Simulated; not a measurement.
**Charge state −1 of Ca_Ce in Cs2CeCl6 (P-3m1)**

Aim: the structure, spin and electronic states of Ca_Ce in Cs2CeCl6 (P-3m1) with charge −1. The model is a cell of 54 host atoms with 1 Ce taken out and 1 Ca put in.

Method: plane-wave PAW DFT, PBEsol+U (5 eV) and PBE0; relaxation and single points of a defect supercell at fixed charge in a uniform background.

This is a report of a sequence of runs, with most program output left out.

In doubt: a part-filled 4f shell, where there is one, can sit in one of many states, so energies may not be the lowest and differences between runs may mislead; derivatives with an open 4f shell can jump between states, which bears on forces and vibrations.

**1. The structure**

The cell holds 54 atoms: 12 Cs, 5 Ce, 36 Cl and 1 Ca. Cell: a = 12.867 Å, b = 12.867 Å, c = 12.031 Å, α = 90.0°, β = 90.0°, γ = 120.0°. It derives from Cs2CeCl6 (space group P-3m1). Nearest the centre at fractional (0.333, 0.667, 0.500): Ca35 at 0.00 Å, Cl14 at 2.61 Å, Cl46 at 2.61 Å, Cl16 at 2.61 Å, Cl53 at 2.61 Å, Cl11 at 2.61 Å, Cl50 at 2.61 Å, Cs28 at 4.57 Å. The cell carries charge −1.

Coordinates:

```xyz
54
Lattice="11.1430 6.4334 0.0000 -11.1430 6.4334 0.0000 0.0000 0.0000 12.0314" Properties=species:S:1:pos:R:3 pbc="T T T"
Cs   -7.4286    4.2889    1.5885
Cs    0.0000    4.2889    1.5885
Cs    7.4286    4.2889    1.5885
Cs   -3.7143    2.1445    4.4272
Cs    3.7143    2.1445    4.4272
Cs    0.0000    8.5778    4.4272
Ce    0.0000    0.0000    0.0000
Ce   -3.7143    6.4334    0.0000
Ce    3.7143    6.4334    0.0000
Cl    0.0000    2.1776    4.5753
Cl   -3.7143    8.6110    4.5753
Cl    3.7143    8.6110    4.5753
Cl   -9.2571    5.3446    4.5753
Cl   -1.8284    5.3446    4.5753
Cl    5.6002    5.3446    4.5753
Cl   -5.6002    5.3446    4.5753
Cl    1.8284    5.3446    4.5753
Cl    9.2571    5.3446    4.5753
Cl   -3.7143    4.2558    1.4404
Cl    3.7143    4.2558    1.4404
Cl    0.0000   10.6892    1.4404
Cl   -1.8859    1.0888    1.4404
Cl   -5.6002    7.5222    1.4404
Cl    1.8284    7.5222    1.4404
Cl    1.8859    1.0888    1.4404
Cl   -1.8284    7.5222    1.4404
Cl    5.6002    7.5222    1.4404
Cs   -7.4286    4.2889    7.6042
Cs    0.0000    4.2889    7.6042
Cs    7.4286    4.2889    7.6042
Cs   -3.7143    2.1445   10.4429
Cs    3.7143    2.1445   10.4429
Cs    0.0000    8.5778   10.4429
Ce    0.0000    0.0000    6.0157
Ca   -3.7143    6.4334    6.0157
Ce    3.7143    6.4334    6.0157
Cl    0.0000    2.1776   10.5910
Cl   -3.7143    8.6110   10.5910
Cl    3.7143    8.6110   10.5910
Cl   -9.2571    5.3446   10.5910
Cl   -1.8284    5.3446   10.5910
Cl    5.6002    5.3446   10.5910
Cl   -5.6002    5.3446   10.5910
Cl    1.8284    5.3446   10.5910
Cl    9.2571    5.3446   10.5910
Cl   -3.7143    4.2558    7.4561
Cl    3.7143    4.2558    7.4561
Cl    0.0000   10.6892    7.4561
Cl   -1.8859    1.0888    7.4561
Cl   -5.6002    7.5222    7.4561
Cl    1.8284    7.5222    7.4561
Cl    1.8859    1.0888    7.4561
Cl   -1.8284    7.5222    7.4561
Cl    5.6002    7.5222    7.4561
```

The host's dielectric constants go in as inputs: (3.27, 3.27, 3.08) for the electrons alone, (9.02, 9.02, 7.33) with the ions, from a response run on this crystal (DFPT, PBEsol+U) at that run's own cell.

The cell's shortest repeat is 12.0 Å.

Spin is on, and the cell's moment is fixed at 1 μB.

**2. Relaxation, PBEsol+U (5 eV)**

Each atom starts 0.05 Å or so off its site in a random direction: a symmetric start keeps its symmetry, and would miss off-centre moves and Jahn–Teller distortions. Forces are taken at the zone centre alone. The cell holds 1 electron more than the neutral one, with a uniform background that keeps it neutral on the whole. The electron count is odd, so at least one spin is unpaired; this run locks the moment at 1 μB.

A first try with fixed occupations did not converge (100 cycles in all, 67 s). This run has a Fermi–Dirac width of 0.01 eV.

qm1_M1.relax_smeared/input.yaml

```yaml
crystal:
  lattice:
    - [11.14295286, 6.43338689, 0.0]
    - [-11.1429529, 6.4333868, 0.0]
    - [0.0, 0.0, 6.01569771]
  atoms:
    - { symbol: Cs, position: [0.0, 0.666667, 0.264066] }
    - { symbol: Cs, position: [0.333333, 0.333333, 0.264066] }
    - { symbol: Cs, position: [0.666667, 0.0, 0.264066] }
    - { symbol: Cs, position: [0.0, 0.333333, 0.735934] }
    - { symbol: Cs, position: [0.333333, 0.0, 0.735934] }
    - { symbol: Cs, position: [0.666667, 0.666667, 0.735934] }
    - { symbol: Ce, position: [0.0, 0.0, 0.0] }
    - { symbol: Ce, position: [0.333333, 0.666667, 0.0] }
[... 15 atom lines left out ...]
    - { symbol: Cl, position: [0.666667, 0.502577, 0.239438] }
    - { symbol: Cl, position: [0.169244, 0.0, 0.239438] }
    - { symbol: Cl, position: [0.502577, 0.666667, 0.239438] }
    - { symbol: Cl, position: [0.83591, 0.333333, 0.239438] }
  supercell: [1, 1, 2]
  defects: [{ substitution: { at: 34, symbol: Ca } }]
total_charge: -1
basis:
  ecutwfc: 420
  xc_grid: 2
hamiltonian:
  xc: pbesol
  hubbard:
    sites: [{ species: Ce, l: f, u_eff: 5.0 }]
    projectors: ortho-atomic
  pseudopotentials: { kind: paw, paw: { folder: soft_1 }, xc_functional: pbe }
kpoints:
  mp_grid: { grid: [1, 1, 1] }
magnetization:
  spin_polarized: true
  initial_magnetization: 1
  spin_locking: { lock_magnetization: hard }
scf:
  occupations: { method: fermi_dirac, width: 0.01 }
  max_iter: 100
output:
  forces: true
  charged_corrections:
    epsilon: [3.27, 3.27, 3.08]
    static_epsilon: [9.02, 9.02, 7.33]
    defect_position: [0.333333, 0.666667, 0.5]
relax:
  f_tol: 0.02
  max_steps: 60
  random_displacement: { amplitude: 0.05, seed: 8714 }
checkpoint:
  write: "../qm1_M1.relax_smeared.run"
  compress: false
  write_wavefunctions: true
  write_every: 100000
```

Launch:

```
> dft run input.yaml --threads 8 --pin off --max-ram 17899MiB --backend cpu --events-out ev --progress --plain --runs-dir out
```

Wall time 2.1 min (8 threads of Arm Neoverse V2, shared host); peak memory 3.1 GiB; 16 min of CPU time.

The steps of the relaxation:

```csv
step,energy less that of the first step (eV),largest force component (eV/Å)
1,0.0000,0.7430
2,-0.5424,0.1272
3,-0.5902,0.0631
4,-0.6109,0.0089
```

The atoms that moved most (Å, from the sites as typed, ahead of the random displacement, the mean shift of all atoms taken out):

```csv
atom,dx,dy,dz,length
Cs29,-0.146,0.082,-0.075,0.184
Cs28,0.145,0.086,-0.071,0.183
Cs6,-0.147,-0.080,0.073,0.183
Cs4,0.002,0.166,0.073,0.181
Cs30,0.000,-0.165,-0.071,0.180
Cs5,0.141,-0.079,0.074,0.178
Cs33,-0.022,-0.015,-0.074,0.079
Cl50,-0.055,0.034,0.041,0.077
```

The largest force component ends at 0.0089 eV/Å, within the tolerance of 0.02 eV/Å. The energy fell by 0.61 eV, counted from the randomly displaced start.

Neighbours of Ca35 at the end:

```
atom  distance (Å)
Cl53         2.684
Cl50         2.684
Cl46         2.685
Cl16         2.685
Cl14         2.685
Cl11         2.685
Cs28         4.389
Cs30         4.391
 Cs6         4.393
Cs29         4.393
 Cs5         4.394
 Cs4         4.396
```

**3. Single point on the relaxed structure**

The energy is taken again at one point at (¼, ¼, ¼), on the same structure. This run also reports how far each state near the gap is spread, and the spin density at the nuclei.

The sampling is now one point at (¼, ¼, ¼).

qm1_M1.semi/input.yaml

```yaml
crystal:
  checkpoint: "../qm1_M1.relax_smeared.run"
  host: checkpoint
total_charge: -1
basis:
  ecutwfc: 420
  xc_grid: 2
hamiltonian:
  xc: pbesol
  hubbard:
    sites: [{ species: Ce, l: f, u_eff: 5.0 }]
    projectors: ortho-atomic
  pseudopotentials: { kind: paw, paw: { folder: soft_1 }, xc_functional: pbe }
kpoints:
  mp_grid: { grid: [1, 1, 1], shift: [0.25, 0.25, 0.25] }
magnetization:
  spin_polarized: true
  initial_magnetization: 1
  spin_locking: { lock_magnetization: hard }
scf:
  occupations: { method: fermi_dirac, width: 0.01 }
  max_iter: 100
output:
  forces: true
  charged_corrections:
    epsilon: [3.27, 3.27, 3.08]
    static_epsilon: [9.02, 9.02, 7.33]
    defect_position: [0.333333, 0.666667, 0.5]
  eigenvalues: true
  eigenstates: { localisation: true }
  populations: true
  efg: {}
  write_density: true
  write_potential: true
  volumetric_format: npy
checkpoint:
  read: "../qm1_M1.relax_smeared.run"
  write: "../qm1_M1.semi.run"
  compress: false
  write_wavefunctions: false
  write_every: 100000
```

Run time: 60 s. Hardware: 8 threads; peak memory 4.8 GiB; 7.6 min of CPU time.

Under PBEsol+U (5 eV) at one point at (¼, ¼, ¼) the largest force component on this structure is 0.02 eV/Å.

States next to the filling edge at the first k-point, on the run's own zero (eigenstates.tsv). The participation number counts the atoms that a state is spread over, of 54; bands count from 0.

```
spin  band  energy (eV)  occupation  participation  largest share on  share
down   210        2.452        1.00            6.8              Cl11   0.23
down   211        2.470        1.00            7.7              Cl50   0.18
down   212        2.482        1.00            8.2              Cl53   0.15
down   213        2.485        1.00            8.4              Cl50   0.15
down   214        2.577        0.51            6.8              Cl14   0.19
down   215        2.577        0.49            6.9              Cl11   0.22
down   216        4.218        0.00            3.4               Ce8   0.41
down   217        4.220        0.00            3.4               Ce8   0.41
down   218        4.224        0.00            3.2               Ce8   0.47
down   219        4.241        0.00            3.7               Ce7   0.38
down   220        4.247        0.00            2.6               Ce9   0.49
  up   210        2.347        1.00            8.1              Cl50   0.16
  up   211        2.354        1.00            8.1              Cl11   0.19
  up   212        2.371        1.00            8.8              Cl16   0.15
  up   213        2.397        1.00            9.0              Cl53   0.15
  up   214        2.405        1.00            7.9              Cl46   0.20
  up   215        2.409        1.00            8.7              Cl50   0.17
  up   216        4.219        0.00            3.6               Ce7   0.34
  up   217        4.220        0.00            3.4               Ce8   0.40
  up   218        4.227        0.00            3.2               Ce8   0.48
  up   219        4.243        0.00            3.8               Ce7   0.33
  up   220        4.247        0.00            2.6               Ce9   0.50
```

Löwdin populations of the atoms near the centre, and their excess over far atoms of the same element, which can also hold differences between inequivalent host sites (the log counts sites from 0):

```
atom  distance from the centre (Å)  electrons  excess
Ca35                          0.01      8.373       -
Cl53                          2.67      7.603   0.278
Cl46                          2.68      7.601   0.275
Cl14                          2.68      7.599   0.274
Cl50                          2.69      7.604   0.278
Cl11                          2.69      7.600   0.275
Cl16                          2.70      7.599   0.273
Cs29                          4.38      8.228   0.004
```

The largest moments in the atoms' spheres: Cl16 0.13, Cl14 0.13, Cl11 0.12, Cl46 0.12, Cl53 0.12, Cl50 0.12 μB.

Contact couplings A = (2/3) μ0 ge μB gN μN ρs / (2S h), for each element's most abundant magnetic isotope:

| atom | isotope | distance from the centre (Å) | contact spin density (e/Å³) | A (MHz) |
| --- | --- | --- | --- | --- |
| Cs4 | 133Cs | 4.40 | -0.0461 | -4.0 |
| Cs30 | 133Cs | 4.39 | -0.0455 | -4.0 |
| Cs6 | 133Cs | 4.39 | -0.0436 | -3.8 |
| Cs28 | 133Cs | 4.39 | -0.0434 | -3.8 |
| Cs29 | 133Cs | 4.38 | -0.0433 | -3.8 |
| Cs5 | 133Cs | 4.40 | -0.0432 | -3.8 |
| Cl16 | 35Cl | 2.70 | 0.0344 | 2.2 |
| Cl14 | 35Cl | 2.68 | 0.0343 | 2.2 |
| Cl11 | 35Cl | 2.69 | 0.0340 | 2.2 |
| Cl46 | 35Cl | 2.68 | 0.0337 | 2.2 |

Spin density in the ac plane at fractional y = 0.667, through the centre, with atoms of Cs and Ce and Cl and Ca within 0.45 Å of it.

Ten even steps from '0' (-0.001 e/Å³) to '9' (0.067 e/Å³), each cell a mean:
```
000000000000000000000000000000000000
000000000000000000000000000000000000
000000000000000000000000000000000000
000000000000000000000000000000000000
000000000000000000000000000000000000
000000000000000000000000000000000000
000000000000000011100000000000000000
000000000000000147610000000000000000
000000000000000157411000000000000000
000000000000000001596100000000000000
000000000000000001463100000000000000
000000000000000000010000000000000000
000112100000000000000000000000000000
001378300000000000000000000000000000
001376221000000000000000000000000000
000002983100000000000000000000000000
000002542000000000000000000000000000
000000100000000000000000000000000000
000000000000000000000000000000000000
000000000000000000000000000000000000
000000000000000000000000000000000000
000000000000000000000000000000000000
000000000000000000000000000000000000
000000000000000000000000000000000000
```
Columns run along a (12.9 Å), rows up along c (12.0 Å). Atoms in or near the plane, at fractional coordinates: Cs at (0.00, 0.14), Cs at (0.65, 0.37), Ce at (0.33, 0.00), Cl at (0.16, 0.38), Cl at (0.50, 0.12), Cs at (0.01, 0.63), Cs at (0.66, 0.86), Ca at (0.33, 0.50), Cl at (0.16, 0.88), Cl at (0.51, 0.62).

Electrostatic potential energy in the ac plane at fractional y = 0.667, through the centre, with atoms of Cs and Ce and Cl and Ca within 0.45 Å of it. With pseudopotentials it is smooth inside the atoms' cores, unlike the true potential.

Ten even steps from '0' (-36 eV) to '9' (10 eV), each cell a mean:
```
999998887410002689999988788999999999
999852147742235899998754446899999999
999710005887778999998533334789999999
999830027999999999998533334789999999
999987789999999999998643346899999999
999999999999999999999877678999999999
667899999999999999999999999999999987
334689999999999974347999999999999753
333589999999999840003899999999998643
333589999988788840004999999999998743
445799999852247886568999999999999865
888999998610004899999999999999999988
999999998720005899999876788999999999
999852258875467899998543347899999999
999710016998889999987433335899999999
999720027999999999997433335899999999
999986689999999999998644457899999999
899999999999999999999888889999999998
567899999999999999999999999999999875
334799999999999975458999999999998643
333689999998899830004999999999998533
334789999876567730005999999999998633
567899998621014775458999999999999875
889999987400001688999999999999999998
```
Columns run along a (12.9 Å; values clipped at the 3rd and 97th percentile), rows up along c (12.0 Å). Atoms in or near the plane, at fractional coordinates: Cs at (0.00, 0.14), Cs at (0.65, 0.37), Ce at (0.33, 0.00), Cl at (0.16, 0.38), Cl at (0.50, 0.12), Cs at (0.01, 0.63), Cs at (0.66, 0.86), Ca at (0.33, 0.50), Cl at (0.16, 0.88), Cl at (0.51, 0.62).

(Continued in part 2 of 2.)

[Logs are printed without paths, hosts, clocks, repeated set-up lines and the standing remarks that a program may print on its own settings, such as how far it seeks lower states.]

[Hosts, paths, dates, database ids (printed as entryN), source tags and the programs' standing remarks are cut or masked in the printed files.]

[A defect's name tells the site on which it was built; relaxed atoms can leave that site.]

[For some hosts the program warned that the k-mesh of the response run may be too coarse for force constants and the static dielectric constant; such warnings are not shown here.]
